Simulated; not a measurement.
# Collinear magnetic orders of EuMg

Does EuMg prefer parallel or opposed moments?

Calculated with an electronic-structure code; PBEsol with U = 6 eV on Eu f; plane-wave spin-polarised DFT, collinear, default PAW files, self-consistent single point.

### Step 1. Set-up

Symmetry: Pm-3m, No. 221, cubic system. Conventional cell: a = 4.041 Å, b = 4.041 Å, c = 4.041 Å, α = 90.00°, β = 90.00°, γ = 90.00°. Nearest to Eu lie 8 Mg at 3.50 Å. Nearest to Mg lie 8 Eu at 3.50 Å. Farther neighbours are not listed.

### Step 2. Run 1 (ferro +)

The density is converged from the given moments; the state reached depends on that start.

All moments start parallel, the simplest order.

Input file input.yaml:

```yaml
crystal:
  lattice:
    - [4.04133276, 0.0, 0.0]
    - [0.0, 4.04133276, 0.0]
    - [0.0, 0.0, 4.04133276]
  atoms:
    - { symbol: Eu, position: [0.5, 0.5, 0.5], spin: 7.0 }
    - { symbol: Mg, position: [0.0, 0.0, 0.0] }
magnetization:
  spin_polarized: true
kpoints:
  mp_grid: { grid: [10, 10, 10] }
hamiltonian:
  xc: pbesol
  hubbard:
    sites: [{ species: Eu, l: f, u_eff: 6.0 }]
    projectors: ortho-atomic
scf:
  occupations: { method: fermi_dirac, width: 0.1 }
  lower_state_search: "off"
checkpoint:
  write: ground.run
  compress: false
  write_wavefunctions: false
  write_every: 100000
```

Launch:

```
> dft run input.yaml --threads 4 --pin off --max-ram 8192MiB --backend cpu --events-out ev --progress --plain --runs-dir out
```

Numbers of over 12 decimals in the logs are rounded to 6 here.

What it wrote:

```text
Engine: dft, aarch64-unknown-linux-gnu
Pseudopotentials: kind: paw
Pseudopotential: Eu, paw, valence charge 17, recommended cutoff 420 eV (normal), Eu.paw
Pseudopotential: Mg, paw, valence charge 10, recommended cutoff 420 eV (normal), Mg.paw
Functional definition: PBEsol
  exchange = pbesol_x
  correlation = pbesol_c
Crystal: 2 atoms, lattice volume = 66.005 Å³
Basis set: ecut = 420 eV, 1309 PW (Γ)
Bands: 21, of which v1, the nominal top of the filled ones, is band 14 counted from 1 (13 counted from 0)
Symmetry: 48 space group operations
Space group: Pm-3m (ITA 221), of the structure as read, at distance tolerance 4.0e-5 Å
Magnetic group: BNS 221.92 (UNI 1594), of the structure as read, at distance tolerance 4.0e-5 Å
k-points: 56 of 1000
Non-local potential: Eu, projectors of the file, l = 0: 3, l = 1: 2, l = 2: 2, l = 3: 3
Non-local potential: Mg, projectors of the file, l = 0: 3, l = 1: 2, l = 2: 1
PAW form: soft (Blöchl's): semilocal exchange-correlation on the pseudo side does not see the compensation charge
PAW frozen core: Eu, regenerated for the run's functional, and the local potential with it (the file was generated under x = pbe(κ = 0.804, μ = 0.219515), c = pbe(β = 0.066725))
PAW frozen core: Mg, regenerated for the run's functional, and the local potential with it (the file was generated under x = pbe(κ = 0.804, μ = 0.219515), c = pbe(β = 0.066725))
PAW one-centre angular grid: Eu, 590 points (default); XC on 64 Gauss nodes
PAW one-centre angular grid: Mg, 110 points (default); XC on 64 Gauss nodes
Initial density: superposition of atomic densities (chi_scale 0.1, normalization cell)
Starting moments: Σ|m| = 7 μB on 1 of 2 sites
Initial wavefunctions: pseudopotential atomic-orbital guess
Functional: x = pbesol(κ = 0.804, μ = 0.123457), c = pbesol(β = 0.046)
SCF iter   1: F=—  HF=-10574.963373 eV  |F-HF|=—  |Δ(HF+E_count)|=         —  Δρ=2.55e-1 (↑2.55e-1 ↓1.90e-1)  dr2=3.43e0  dr2_m=2.99e1  M=8.122 μB ∫|m|=8.122 μB  β_m=1.00  ethr=3.10e-3  ⟨swp⟩=5.4  Hψ=9709  notcnv=0
preconditioner: auto → Kerker (q_TF=auto, 2.351 Å⁻¹)  [metal: Δε(μ)=0.009 eV  Ē_g=6.626 eV  σ=0.100 eV  W_gap=0.02  n_scr=18 (ndim 8)  ℏωp=15.2 eV  f_vac=0.000  D(μ)=2.09/eV (n_scr^D=18)]
spin=Collinear: Kerker preconditioning applied to the charge; magnetization (m = ρ↑ − ρ↓) channel mixes plain (no charge-response kernel on spin).
SCF iter   2: F=—  HF=-10567.858750 eV  |F-HF|=—  |Δ(HF+E_count)|=    7.10e0  Δρ=4.62e-2 (↑4.62e-2 ↓1.82e-2)  dr2=8.87e-1  dr2_m=5.74e-1  M=7.878 μB ∫|m|=7.878 μB  β_m=1.00  ethr=3.10e-3  ⟨swp⟩=3.2  Hψ=6044  notcnv=0  defer=195
SCF iter   3: F=—  HF=-10571.308832 eV  |F-HF|=—  |Δ(HF+E_count)|=    3.45e0  Δρ=9.91e-3 (↑9.91e-3 ↓4.93e-3)  dr2=1.94e-1  dr2_m=9.21e-3  M=7.649 μB ∫|m|=7.649 μB  β_m=1.00  ethr=3.10e-3  ⟨swp⟩=3.5  Hψ=6260  notcnv=0  defer=168
SCF iter   4: F=—  HF=-10573.029066 eV  |F-HF|=—  |Δ(HF+E_count)|=    1.72e0  Δρ=1.12e-2 (↑1.12e-2 ↓2.39e-3)  dr2=6.00e-2  dr2_m=1.66e-2  M=7.474 μB ∫|m|=7.474 μB  β_m=0.30  ethr=7.19e-4  ⟨swp⟩=3.7  Hψ=5964  notcnv=0  defer=183
SCF iter   5: F=—  HF=-10575.064551 eV  |F-HF|=—  |Δ(HF+E_count)|=    2.04e0  Δρ=4.21e-3 (↑1.53e-3 ↓4.21e-3)  dr2=4.14e-3  dr2_m=3.95e-3  M=7.448 μB ∫|m|=7.448 μB  β_m=1.00  ethr=2.22e-4  ⟨swp⟩=2.5  Hψ=4307  notcnv=0  defer=182
SCF iter   6: F=—  HF=-10575.780570 eV  |F-HF|=—  |Δ(HF+E_count)|=   7.16e-1  Δρ=2.79e-3 (↑2.79e-3 ↓1.96e-3)  dr2=8.25e-4  dr2_m=2.81e-3  M=7.370 μB ∫|m|=7.370 μB  β_m=0.30  ethr=1.53e-5  ⟨swp⟩=2.9  Hψ=4377  notcnv=0  defer=182
SCF iter   7: F=—  HF=-10576.133260 eV  |F-HF|=—  |Δ(HF+E_count)|=   3.53e-1  Δρ=2.99e-3 (↑2.99e-3 ↓1.99e-3)  dr2=9.77e-4  dr2_m=3.69e-3  M=7.354 μB ∫|m|=7.354 μB  β_m=0.30  ethr=3.06e-6  ⟨swp⟩=2.5  Hψ=4771  notcnv=0  defer=185
Mixer restart at iter 7: flushing history
spin-set hold released at iteration 7 (site moments contracting): the magnetisation degrees of freedom join the quasi-Newton model from the next iteration; the mixer history was flushed
SCF iter   8: F=—  HF=-10576.267836 eV  |F-HF|=—  |Δ(HF+E_count)|=   1.35e-1  Δρ=2.00e-3 (↑1.58e-3 ↓2.00e-3)  dr2=1.22e-4  dr2_m=1.91e-3  M=7.346 μB ∫|m|=7.346 μB  β_m=0.65  ethr=3.06e-6  ⟨swp⟩=2.1  Hψ=3351  notcnv=0  defer=184
SCF iter   9: F=—  HF=-10576.404430 eV  |F-HF|=—  |Δ(HF+E_count)|=   1.37e-1  Δρ=3.39e-3 (↑3.39e-3 ↓5.40e-4)  dr2=4.30e-3  dr2_m=2.29e-3  M=7.307 μB ∫|m|=7.307 μB  β_m=0.51  ethr=4.52e-7  ⟨swp⟩=3.3  Hψ=5480  notcnv=0  defer=184
SCF iter  10: F=—  HF=-10576.401540 eV  |F-HF|=—  |Δ(HF+E_count)|=   2.89e-3  Δρ=6.79e-4 (↑6.79e-4 ↓5.81e-4)  dr2=8.22e-6  dr2_m=2.39e-4  M=7.312 μB ∫|m|=7.312 μB  β_m=0.76  ethr=4.52e-7  ⟨swp⟩=2.9  Hψ=4474  notcnv=0  defer=183
SCF iter  11: F=—  HF=-10576.401755 eV  |F-HF|=—  |Δ(HF+E_count)|=   2.15e-4  Δρ=2.01e-4 (↑2.01e-4 ↓1.43e-4)  dr2=3.36e-6  dr2_m=1.75e-5  M=7.304 μB ∫|m|=7.304 μB  β_m=0.88  ethr=3.04e-8  ⟨swp⟩=2.2  Hψ=3636  notcnv=0  defer=184
SCF iter  12: F=—  HF=-10576.401780 eV  |F-HF|=—  |Δ(HF+E_count)|=   2.51e-5  Δρ=2.76e-5 (↑2.75e-5 ↓2.76e-5)  dr2=2.70e-7  dr2_m=4.11e-7  M=7.299 μB ∫|m|=7.299 μB  β_m=0.94  ethr=1.24e-8  ⟨swp⟩=2.1  Hψ=3364  notcnv=0  defer=184
iter 13 met the thresholds in force, and the SCF goes on: an eigenvalue changes by 0.83 meV, over its tolerance of 0.50 meV (output.eigenvalues, Limitations)
SCF iter  13: F=-10576.401783 eV  HF=-10576.401783 eV  |F-HF|=4.90e-8  |Δ(HF+E_count)|=   2.92e-6  Δρ=6.31e-6 (↑6.19e-6 ↓6.31e-6)  dr2=3.93e-8  dr2_m=1.69e-8  M=7.297 μB ∫|m|=7.297 μB  β_m=0.97  ethr=3.70e-10  ⟨swp⟩=9.1  Hψ=11519  notcnv=0
SCF iter  14: F=-10576.401783 eV  HF=-10576.401783 eV  |F-HF|=3.77e-9  |Δ(HF+E_count)|=   1.16e-7  Δρ=1.58e-6 (↑1.58e-6 ↓1.21e-6)  dr2=3.95e-9  dr2_m=2.16e-10  M=7.296 μB ∫|m|=7.296 μB  ethr=1.46e-10  ⟨swp⟩=1.2  Hψ=6600  notcnv=0
SCF 1 converged in 14 iterations: F = -10576.401783 eV  dr2 = 3.95e-9
  greatest PAW one-centre occupation: 1.001 electrons in one spin orbital (limit 2), on the Eu atom at site 0 (counted from 0), in its partial waves of l = 0
SCF converged after 14 iterations
an eigenvalue changed by more than its tolerance at an iteration that met the thresholds in force, so the SCF went on 1 time: the last check found none over its tolerance
Magnetization: 7.2965 μB (17.1482 up, 9.8518 down)
Absolute magnetization: 7.2972 μB (∫|ρ↑−ρ↓|, with the PAW one-centre terms)
Spin contamination: 0.0136 ħ² per cell (⟨S²⟩ above its minimum at these occupations)
Per-site moments (μB) at R_I (Å): [(7.017081, 1.443707), (0.045855, 1.443707)]
Free energy (F): -10576.401783 eV
Harris-Foulkes:  -10576.401783 eV  (|F-HF|=3.77e-9)
Internal energy: -10576.344291 eV  (E = F + TS)
E sigma→0 (E₀):  -10576.373037 eV
Entropy (-TS):   -0.057492 eV (-28.746 meV/atom)
Fermi energy:    7.449452 eV
--- Per-component energies (eV) ---
  E_band       = -415.737515
  E_kinetic    = 422.642610
  E_local      = -3802.917807  (includes V_loc(G=0)·N_el)
  E_nonlocal   = 582.075441
  E_hartree    = 1448.133509
  E_xc         = -201.256145
  E_vxc        = -235.198386  (∫ρ·V_xc dr)
  E_hubbard    = 0.125598  (on-site DFT+U / exact-exchange correction)
  E_vhub       = -20.633662  (the Hubbard potential's part of the band-sum identity)
  E_paw        = -6573.731297  (= ΣΔE_a)
  E_vpaw       = -257.974205  (= ΣTr[D̂ρ^β])
  E_aug_tail   = -0.000001  (compensation charges beyond the density's cutoff)
  E_ewald      = -2452.061893
  E_core_change = 0.645693  (= ΣΔE_core)
  E_smearing   = -0.057492  (= −TS)
  E_closure    = 0.000000  (closes the sum)
  Σ components = -10576.401783   (vs F -10576.401783, Δ=0.00e0)
Occupation matrices written to <dir>
```

It took 4.4 s on 4 threads of Arm Neoverse V1, shared host; peak memory 0.44 GiB.

Site moment by atom:

| atom | site moment (μB) |
| --- | --- |
| Eu1 | 7.02 |
| Mg2 | 0.05 |

The run ends ferromagnetic, with moments up to 7.02 μB.

### Step 3. Order 2, typed as antiferro q=(1/2,1/2,1/2) +−

Wavevectors q are in fractions of the reciprocal vectors of the first cell as typed.

Opposed moments come next; the k mesh has the same density, so that energies compare.

This order needs a doubled cell of 4 atoms.

input.yaml, the sections that differ from step 2:

```yaml
crystal:
  lattice:
    - [8.08266552, 0.0, 0.0]
    - [4.04133276, 4.04133276, 0.0]
    - [4.04133276, 0.0, 4.04133276]
  atoms:
    - { symbol: Eu, position: [0.75, 0.5, 0.5], spin: 7.0 }
    - { symbol: Eu, position: [0.25, 0.5, 0.5], spin: -7.0 }
    - { symbol: Mg, position: [0.0, 0.0, 0.0] }
    - { symbol: Mg, position: [0.5, 0.0, 0.0] }
kpoints:
  mp_grid: { grid: [5, 10, 10] }
output:
  write_density: true
  write_potential: true
  elf: true
  volumetric_format: npy
# magnetization, hamiltonian, scf, checkpoint: as in step 2
```

What it wrote:

```text
[...]
Crystal: 4 atoms, lattice volume = 132.009 Å³
Basis set: ecut = 420 eV, 2637 PW (Γ)
Bands: 41, of which v1, the nominal top of the filled ones, is band 27 counted from 1 (26 counted from 0)
[... 1 set-up line left out ...]
[...]
k-points: 28 of 500
[...]
Starting moments: Σ|m| = 14 μB on 2 of 4 sites
Starting magnetic order: antiferromagnet; a translation exchanges its spin sublattices: spin-degenerate at every k-point
[...]
SCF iter   1: F=—  HF=-21149.863187 eV  |F-HF|=—  |Δ(HF+E_count)|=         —  Δρ=2.25e-1 (↑2.25e-1 ↓2.25e-1)  dr2=6.53e0  dr2_m=5.99e1  M=0.000 μB ∫|m|=14.940 μB  β_m=1.00  ethr=3.10e-3  ⟨swp⟩=6.0  Hψ=4433  notcnv=0
[...]
SCF iter  11: F=—  HF=-21152.766553 eV  |F-HF|=—  |Δ(HF+E_count)|=   3.05e-2  Δρ=1.80e-4 (↑1.80e-4 ↓1.80e-4)  dr2=6.51e-7  dr2_m=3.91e-5  M=0.000 μB ∫|m|=14.291 μB  β_m=0.30  ethr=1.11e-7  ⟨swp⟩=3.0  Hψ=1745  notcnv=0  defer=74
[...]
spin-set hold released at iteration 11 (settled: charge residual and site-moment steps within their bounds): the magnetisation degrees of freedom join the quasi-Newton model from the next iteration; the mixer history was flushed
SCF iter  12: F=—  HF=-21152.780182 eV  |F-HF|=—  |Δ(HF+E_count)|=   1.36e-2  Δρ=2.03e-4 (↑2.03e-4 ↓2.03e-4)  dr2=7.03e-6  dr2_m=4.83e-5  M=0.000 μB ∫|m|=14.291 μB  β_m=0.65  ethr=1.20e-9  ⟨swp⟩=3.9  Hψ=2329  notcnv=0  defer=74
[...]
SCF iter  17: F=-21152.794008 eV  HF=-21152.794008 eV  |F-HF|=1.82e-10  |Δ(HF+E_count)|=   2.18e-8  Δρ=7.57e-7 (↑7.57e-7 ↓7.57e-7)  dr2=1.83e-10  dr2_m=6.63e-10  M=0.000 μB ∫|m|=14.289 μB  ethr=2.17e-11  ⟨swp⟩=1.7  Hψ=3004  notcnv=0
SCF 1 converged in 17 iterations: F = -21152.794008 eV  dr2 = 1.83e-10
[...]
SCF converged after 17 iterations
[...]
Magnetization: 0.0000 μB (27.0000 up, 27.0000 down)
Absolute magnetization: 14.2889 μB (∫|ρ↑−ρ↓|, with the PAW one-centre terms)
[...]
Per-site moments (μB) at R_I (Å): [(6.995762, 1.443707), (-6.995762, 1.443707), (-8.044709308857844e-16, 1.443707), (8.044709308857836e-16, 1.443707)]
Free energy (F): -21152.794008 eV
[...]
Internal energy: -21152.699566 eV  (E = F + TS)
E sigma→0 (E₀):  -21152.746787 eV
Entropy (-TS):   -0.094443 eV (-23.611 meV/atom)
Fermi energy:    7.451052 eV
[...]
--- Band table (eV; the first three rows and the last of 56) ---
  k-point 0 ↑: bands = [... 23 lower, 5.2929, 6.6734, 6.6734, 6.6734, 7.9717, 7.9717, 8.5453, 11.1364, ... 10 higher]
  k-point 1 ↑: bands = [... 23 lower, 5.2899, 6.4036, 6.7578, 6.7578, 7.9128, 8.0354, 8.9777, 10.4714, ... 10 higher]
  k-point 2 ↑: bands = [... 23 lower, 5.2821, 5.9413, 6.9917, 6.9917, 7.5848, 8.2155, 9.3741, 9.9236, ... 10 higher]
  k-point 27 ↓: bands = [... 23 lower, 5.2742, 5.2913, 7.3622, 7.4503, 7.6518, 8.0765, 8.8757, 9.2723, ... 10 higher]
Occupation matrices written to <dir>
```

Wall time 5.6 s (4 threads); peak memory 0.67 GiB; 21 s of CPU time.

Site moment by atom:

| atom | site moment (μB) |
| --- | --- |
| Eu1 | 7.00 |
| Eu2 | -7.00 |
| Mg3 | 0.00 |
| Mg4 | 0.00 |

The run ends antiferromagnetic, with moments up to 7.00 μB, 2.39 meV an atom above the first run in free energy.

### Step 4. Order 3, typed as antiferro q=(0,0,1/2) +−

A self-consistent run from these starting moments shows which magnetic state they lead to.

The cell is doubled to 4 atoms to hold this order.

This run holds the same structure in another cell (a 8.083 → 4.041 Å, b 5.715 → 4.041 Å, c 5.715 → 8.083 Å, α 60.0 → 90.0°, β 45.0 → 90.0°, γ 45.0 → 90.0°).

input.yaml, the sections that differ from step 3:

```yaml
crystal:
  lattice:
    - [4.04133276, 0.0, 0.0]
    - [0.0, 4.04133276, 0.0]
    - [0.0, 0.0, 8.08266552]
  atoms:
    - { symbol: Eu, position: [0.5, 0.5, 0.25], spin: 7.0 }
    - { symbol: Eu, position: [0.5, 0.5, 0.75], spin: -7.0 }
    - { symbol: Mg, position: [0.0, 0.0, 0.0] }
    - { symbol: Mg, position: [0.0, 0.0, 0.5] }
kpoints:
  mp_grid: { grid: [10, 10, 5] }
# magnetization, hamiltonian, scf, checkpoint: as in step 3
# output: removed
```

What it wrote:

```text
[...]
Crystal: 4 atoms, lattice volume = 132.009 Å³
Basis set: ecut = 420 eV, 2587 PW (Γ)
Bands: 41, of which v1, the nominal top of the filled ones, is band 27 counted from 1 (26 counted from 0)
Symmetry: 16 space group operations
[...]
k-points: 63 of 500
[...]
Starting moments: Σ|m| = 14 μB on 2 of 4 sites
[...]
Per-site moments (μB) at R_I (Å): [(7.019664, 1.443707), (-7.019664, 1.443707), (-5.926098047059128e-17, 1.443707), (7.239504763773586e-17, 1.443707)]
Free energy (F): -21152.810039 eV
[...]
Internal energy: -21152.713560 eV  (E = F + TS)
E sigma→0 (E₀):  -21152.761800 eV
Entropy (-TS):   -0.096479 eV (-24.120 meV/atom)
Fermi energy:    7.455347 eV
[...]
Occupation matrices written to <dir>
[key lines of the parts left out:]
SCF converged after 13 iterations
Magnetization: 0.0000 μB (27.0000 up, 27.0000 down)
```

Elapsed: 9.2 s, on 4 threads; peak memory 0.83 GiB; 36 s of CPU time.

Site moment by atom:

| atom | site moment (μB) |
| --- | --- |
| Eu1 | 7.02 |
| Eu2 | -7.02 |
| Mg3 | 0.00 |
| Mg4 | 0.00 |

The run ends antiferromagnetic, with moments up to 7.02 μB, 1.62 meV an atom below the first run in free energy.

### Step 5. Run 4 (antiferro q=(0,1/2,1/2) +−)

The cell is doubled to 4 atoms to hold this order.

This run holds the same structure in another cell (b 4.041 → 8.083 Å, c 8.083 → 5.715 Å, α 90.0 → 45.0°).

input.yaml, the sections that differ from step 4:

```yaml
crystal:
  lattice:
    - [4.04133276, 0.0, 0.0]
    - [0.0, 8.08266552, 0.0]
    - [0.0, 4.04133276, 4.04133276]
  atoms:
    - { symbol: Eu, position: [0.5, 0.0, 0.5], spin: 7.0 }
    - { symbol: Eu, position: [0.5, 0.5, 0.5], spin: -7.0 }
    - { symbol: Mg, position: [0.0, 0.0, 0.0] }
    - { symbol: Mg, position: [0.0, 0.5, 0.0] }
kpoints:
  mp_grid: { grid: [10, 5, 10] }
# magnetization, hamiltonian, scf, checkpoint: as in step 4
```

What it wrote:

```text
[...]
Crystal: 4 atoms, lattice volume = 132.009 Å³
Basis set: ecut = 420 eV, 2617 PW (Γ)
Bands: 41, of which v1, the nominal top of the filled ones, is band 27 counted from 1 (26 counted from 0)
[... 1 set-up line left out ...]
[...]
k-points: 72 of 500
[...]
Starting moments: Σ|m| = 14 μB on 2 of 4 sites
[...]
Per-site moments (μB) at R_I (Å): [(7.050483, 1.443707), (-7.050483, 1.443707), (-6.430451125710961e-16, 1.443707), (6.430451125710961e-16, 1.443707)]
Free energy (F): -21152.839881 eV
[...]
Internal energy: -21152.745871 eV  (E = F + TS)
E sigma→0 (E₀):  -21152.792876 eV
Entropy (-TS):   -0.094010 eV (-23.502 meV/atom)
Fermi energy:    7.426877 eV
[...]
Occupation matrices written to <dir>
[key lines of the parts left out:]
SCF converged after 14 iterations
Magnetization: 0.0000 μB (27.0000 up, 27.0000 down)
```

It took 11 s on 4 threads; peak memory 0.92 GiB.

The run ends antiferromagnetic, with moments up to 7.05 μB, 9.08 meV an atom below the first run in free energy.

### Step 6. Energies of the orders

Lowest of the starts tried; no proof of the ground state. Ranking, by row:

| typed order | final state | order kept | energy over the lowest (meV an atom) | energy (meV a magnetic atom) | largest moment (μB) | net moment (μB a cell) | atoms |
| --- | --- | --- | --- | --- | --- | --- | --- |
| antiferro q=(0,1/2,1/2) +- | antiferromagnetic | yes | 0 | 0 | 7.05 | 0 | 4 |
| antiferro q=(0,0,1/2) +- | antiferromagnetic | yes | 7.461 | 14.92 | 7.02 | 0 | 4 |
| ferro + | ferromagnetic | yes | 9.079 | 18.16 | 7.017 | 7.296 | 2 |
| antiferro q=(1/2,1/2,1/2) +- | antiferromagnetic | yes | 11.47 | 22.94 | 6.996 | 0 | 4 |

### Step 7. Check by the couplings

Couplings from a run on the lowest state (constrained moments), for some of the shells:

| pair | distance (Å) | mean J (meV) | range within the shell (meV) |
| --- | --- | --- | --- |
| Eu–Eu | 4.04 | -0.249 | 0 |
| Eu–Eu | 5.72 | -0.517 | 0.074 |
| Eu–Eu | 7.00 | 0.778 | 0 |
| Eu–Eu | 8.08 | 0.285 | 0.051 |
| Eu–Eu | 9.04 | -0.0404 | 0.011 |

With E = −Σ J e·e over ordered pairs, summed pair by pair out to 9.90 Å, the orders cost (meV a magnetic atom):

| typed order | self-consistent | from the couplings |
| --- | --- | --- |
| antiferro q=(0,1/2,1/2) +- | 0.0 | 0.0 |
| antiferro q=(0,0,1/2) +- | 14.9 | 13.3 |
| ferro + | 18.2 | 14.4 |
| antiferro q=(1/2,1/2,1/2) +- | 22.9 | 21.9 |

### Step 8. Results

* lowest state found: antiferromagnetic (typed antiferro q=(0,1/2,1/2) +−)
* largest site moment in that state: 7.05 μB
* net moment a cell in that state: 0 μB
* next state: antiferromagnetic, 14.9 meV a magnetic atom higher

Of the runs that finished, the antiferromagnetic state from the start «antiferro q=(0,1/2,1/2) +−» lies lowest, with moments up to 7.05 μB, 15 meV a magnetic atom below the next, another antiferromagnetic state. The moments on Eu change by no more than 1 % between the orders, so they keep their size. A coupling run on the lowest state with moments reads a negative rotation (-0.92 meV a cell at q = (-0.50, 0.00, -0.50) of its cell, a point of a coarse mesh), so another order, collinear or not, may lie lower; for orders in the ranking the self-consistent energies outweigh this reading. The couplings rank the orders as the self-consistent runs do; the largest miss is 3.77 meV, on an order at 18.2 meV.

What this leaves open: Only free energies at a smearing of 0.1 eV are compared; with states at the Fermi level the differences shift at zero width. Only the starts of this study were tried, which is no proof of the ground state: further patterns and wavevectors are not in the ranking. The cell is a computed entry of a database, at its computed volume; whether it is the phase that this substance takes at low temperature was not checked, so the results belong to this structure alone. The program's own search for lower states was off in the run that this rests on. The 4f shell is half filled, so it carries no orbital moment to first order.

[Logs and program files are shortened in this print: banners, set-up blocks, solver, clock and traceback lines can be left out without a mark of their own.]

[Logs are printed without paths, hosts, clocks, repeated set-up lines and the standing remarks that a program may print on its own settings, such as how far it seeks lower states.]

[Hosts, paths, dates, database ids (printed as entryN), source tags and the programs' standing remarks are cut or masked in the printed files.]

[Where a cell is said to come from a database of computed structures, the database is the Materials Project.]
